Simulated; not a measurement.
# LuPd3 (Pm-3m): phonon-mediated transition temperature, part 2 of 2

Wanted: λ, ω_log and Tc of LuPd3 (Pm-3m). The cell shown first is a relaxed one, from steps not shown here.

DFT PBEsol, scalar-relativistic, plane waves, PAW; PAW set soft_1.

So far, coupling constant λ: step 2 (coupling and resistivity: q 2×2×2, k 8×8×8, scattering …) 0.217; step 3 (k-mesh 9×9×9, q mesh 3×3×3) 0.219. Also log mean phonon energy ħω_log (meV): step 2 12.2; step 3 11.9.

## 4. Coupling and resistivity: q 3×3×3, k 12×12×12, scattering 20×20×20

The next rung changes the k mesh of the density and its response; the scattering mesh, which samples the Fermi surface.

The input, input.yaml:

```yaml
crystal:
  lattice:
    - [4.0175998191, 0.0, 0.0]
    - [0.0, 4.0175998191, 0.0]
    - [0.0, 0.0, 4.0175998191]
  atoms:
    - { symbol: Lu, position: [0.0, 0.0, 0.0] }
    - { symbol: Pd, position: [0.0, 0.5, 0.5] }
    - { symbol: Pd, position: [0.5, 0.0, 0.5] }
    - { symbol: Pd, position: [0.5, 0.5, 0.0] }
kpoints:
  mp_grid: { grid: [12, 12, 12] }
hamiltonian:
  xc: pbesol
  pseudopotentials: { kind: paw, paw: { folder: soft_1 }, xc_functional: pbe }
scf:
  occupations: { method: methfessel_paxton, width: 0.2 }
output:
  eigenvalues: true
phonons:
  method: dfpt
  qmesh: [3, 3, 3]
  temperatures: { t_max: 1000, t_step: 50 }
  qpath:
    path:
      - [[0.0, 0.0, 0.0], [0.0, 0.5, 0.0], [0.5, 0.5, 0.0], [0.0, 0.0, 0.0], [0.5, 0.5, 0.5], [0.0, 0.5, 0.0]]
      - [[0.5, 0.5, 0.5], [0.5, 0.5, 0.0]]
    npoints: 6
  electrical_resistivity:
    mesh: [20, 20, 20]
    temperatures: [20.0, 50.0, 80.0, 100.0, 150.0, 200.0, 273.0, 300.0, 400.0, 500.0, 600.0, 800.0]
  superconductivity: { mesh: [20, 20, 20] }
```

Run with:

```sh
$ dft run input.yaml --threads 16 --pin off --max-ram 92160MiB --backend cuda --events-out ev --progress --plain --runs-dir out --max-vram 78GiB
```

Numbers of over 12 decimals in the logs are rounded to 6 here.

What it wrote:

```text
[...]
Crystal: 4 atoms, lattice volume = 64.849 Å³
Basis set: ecut = 420 eV, 1309 PW (Γ), exchange–correlation on 54×54×54 points (8 copies of the dense FFT grid, shifted against one another)
Bands: 48, of which v1, the nominal top of the filled ones, is band 40 counted from 1 (39 counted from 0)
Symmetry: 48 space group operations
k-points: 84 of 1728
[...]
SCF iter   1: F=—  HF=-35363.183135 eV  |F-HF|=—  |Δ(HF+E_count)|=         —  Δρ=4.44e-1  dr2=2.36e2  ethr=3.10e-3  ⟨swp⟩=6.5  Hψ=17257  notcnv=0
[...]
SCF iter   2: F=—  HF=-35342.487988 eV  |F-HF|=—  |Δ(HF+E_count)|=    2.07e1  S|Δr|=    0.00e0  Δρ=1.82e-1  dr2=4.38e1  ethr=3.10e-3  ⟨swp⟩=4.2  Hψ=11840  notcnv=0  defer=58
[...]
SCF iter  15: F=-35335.767463 eV  HF=-35335.767463 eV  |F-HF|=1.46e-11  |Δ(HF+E_count)|=  2.91e-11  S|Δr|=    0.00e0  Δρ=8.28e-8  dr2=4.51e-12  ethr=1.00e-12  ⟨swp⟩=18.4  Hψ=38449  notcnv=0
SCF 1 converged in 15 iterations: F = -35335.767463 eV  dr2 = 4.51e-12
[...]
NSCF: frozen V_eff on 84 k-points, pencils in batches of 32, up to order 192
[...]
SCF iter   1: F=—  HF=-35363.183135 eV  |F-HF|=—  |Δ(HF+E_count)|=         —  Δρ=4.44e-1  dr2=2.36e2  ethr=3.10e-3  ⟨swp⟩=6.5  Hψ=17257  notcnv=0
[...]
SCF 2 converged in 15 iterations: F = -35335.767463 eV  dr2 = 4.49e-12
[...]
SCF converged after 15 iterations
[...]
300.00      1.0914e1              no      1.0914e1      1.0914e1      1.0914e1        1.2269e1          1.0308e1
    400.00      1.4355e1              no      1.4355e1      1.4355e1      1.4355e1        1.6353e1          1.3521e1
    500.00      1.7441e1              no      1.7441e1      1.7441e1      1.7441e1        2.0273e1          1.6374e1
    600.00      2.0229e1              no      2.0229e1      2.0229e1      2.0229e1        2.4078e1          1.8931e1
    800.00      2.5220e1              no      2.5220e1      2.5220e1      2.5220e1        3.1492e1          2.3466e1
[...]
vibrations of 27 cells: unjudged by the run; compare a larger repeat
[...]
--- Superconductivity: potentials and phonons of a 3×3×3 supercell ---
           mesh         λ    ħω_log (meV)  μ* declared at (meV)
       20×20×20    0.2175          11.891               13.634
       10×10×10    0.2108          12.100               13.724
          5×5×5    0.1284          13.394               14.566
  λ by the species' shares of the modes' patterns: Lu 0.0578, Pd 0.1597
[...]
0.08      0.005         0.005    none_found    none_found    none_found    none_found     none_found
      0.10      0.001         0.001    none_found    none_found    none_found    none_found     none_found
      0.12      0.000         0.000    none_found    none_found    none_found    none_found     none_found
      0.13      0.000         0.000    none_found    none_found    none_found    none_found     none_found
      0.14      0.000         0.000    none_found    none_found    none_found    none_found     none_found
      0.16      0.000         0.000    none_found    none_found    none_found    none_found     none_found
      0.20          -             -    none_found    none_found    none_found    none_found     none_found
  none_found: no transition down to 0.1 K
[...]
vibrations of 27 cells: unjudged by the run; compare a larger repeat
[...]
```

Wall time 64 s (1 × NVIDIA GB200 with 16 threads of Arm Neoverse V2, shared host); peak memory 5.8 GiB.

This step gave:

```yaml
highest_frequency_solved_or_plainly_interpolated: 194.7 cm⁻¹
resistivity_at_300_k: 10.91 μΩ cm
coupling_constant_lambda: 0.2175
density_of_states_at_the_fermi_level: 1.294 states/eV a spin and cell
log_mean_phonon_energy_omega_log: 11.89 meV
transport_coupling_constant_lambda_tr: 0.24, 0.24, 0.24 (xx, yy, zz)
drude_plasma_energy: 4.766, 4.766, 4.766 eV (xx, yy, zz)
resistivity_times_mean_free_path: 12.23, 12.23, 12.23 × 10⁻¹⁶ Ω m² (xx, yy, zz)
second_moment_phonon_energy_omega: 13.63 meV
```

An empty cell: under 1 mK by a formula, or no transition down to the floor of the Eliashberg search. Transition temperatures:

```csv
μ*,McMillan Tc (K),Allen–Dynes Tc (K)
0.08,0.00525,0.00528
0.1,-,-
0.12,-,-
0.13,-,-
0.14,-,-
0.16,-,-
0.2,-,-
```

The Eliashberg function α²F has structure finer than the step of the table below, so its rows give means over 1 meV, whole bins alone (the curve runs from 0.095 to 24.1 meV). Peaks (meV: height): α²F 13.0: 0.208, 14.5: 0.159, 17.5: 0.127, 21.5: 0.0955; α²F tr 13.0: 0.255, 17.5: 0.126, 19.0: 0.0879, 21.5: 0.166.

The Eliashberg function α²F by phonon energy; means over each step:

```csv
phonon energy (meV),α²F,α²F tr
1,1.9e-4,0
2,0.00151,1.5e-4
3,0.00449,7.6e-4
4,0.0100,0.00261
5,0.0144,0.00480
6,0.0158,0.00680
7,0.0188,0.0110
8,0.0245,0.0188
9,0.0386,0.0379
10,0.0698,0.0838
11,0.0955,0.111
12,0.166,0.187
13,0.194,0.242
14,0.135,0.192
15,0.127,0.136
16,0.0649,0.0701
17,0.0928,0.0963
18,0.0736,0.0927
19,0.0423,0.0659
20,0.0441,0.0671
21,0.0867,0.128
22,0.0711,0.102
23,0.0113,0.0171
```

The Eliashberg function α²F has structure finer than the step of the table below, so its rows give means over 1 meV, whole bins alone (the curve runs from 0.095 to 24.1 meV). Peaks (meV: height): α²F 13.0: 0.208, 14.5: 0.159, 17.5: 0.127, 21.5: 0.0955; Lu 9.7: 0.0444, 13.2: 0.064, 14.5: 0.052, 20.9: 0.0138; Pd 12.8: 0.154, 16.8: 0.0914, 17.5: 0.119, 21.5: 0.0866.

Table of Eliashberg function α²F by phonon energy; means over each step:

```csv
phonon energy (meV),α²F,Lu,Pd
1,1.9e-4,5.8e-5,1.1e-4
2,0.00151,5.6e-4,9.9e-4
3,0.00449,0.00158,0.00291
4,0.0100,0.00358,0.00645
5,0.0144,0.00521,0.00917
6,0.0158,0.00583,0.00998
7,0.0188,0.00719,0.0117
8,0.0245,0.00986,0.0147
9,0.0386,0.0177,0.0209
10,0.0698,0.0399,0.0298
11,0.0955,0.0275,0.0680
12,0.166,0.0378,0.128
13,0.194,0.0524,0.142
14,0.135,0.0340,0.101
15,0.127,0.0346,0.0920
16,0.0649,0.00375,0.0611
17,0.0928,0.00590,0.0869
18,0.0736,0.00675,0.0669
19,0.0423,0.00504,0.0373
20,0.0441,0.00816,0.0360
21,0.0867,0.0118,0.0749
22,0.0711,0.00645,0.0647
23,0.0113,7.8e-4,0.0105
```

## 5. Summary of results

```
meshes                        : q 3×3×3, k 12×12×12, scattering 20×20×20
coupling constant λ           : 0.217
log mean phonon energy ħω_log : 11.9 meV
```

In words: In the last run (PBEsol, q 3×3×3, k 12×12×12, scattering 20×20×20), with λ = 0.22 and ħω_log = 11.9 meV, Tc at μ* = 0.13 is under 1 mK by the formulas. In that run Allen and Dynes's formula gives no transition above 0.05 K at μ* = 0.10 or more. By the run's own test λ is not converged in the fine mesh: it moves by 3 % between the two finest, and by up to 11 % in the other runs. The run's transport test calls it not converged in the mesh; ρ(300 K) moves by 8 % in the component that moves most. Over the runs, λ takes the values 0.217, 0.219 and 0.217, in the order shown. μ* is a typed number, phonons are harmonic, and spin fluctuations are left out; with λ this near or under μ*(1 + 0.62 λ), the formulas give Tc only to its order of magnitude, or none.

[Logs are printed without paths, hosts, clocks, repeated set-up lines and the standing remarks that a program may print on its own settings, such as how far it seeks lower states.]

[Hosts, paths, dates, database ids (printed as entryN), source tags and the programs' standing remarks are cut or masked in the printed files.]
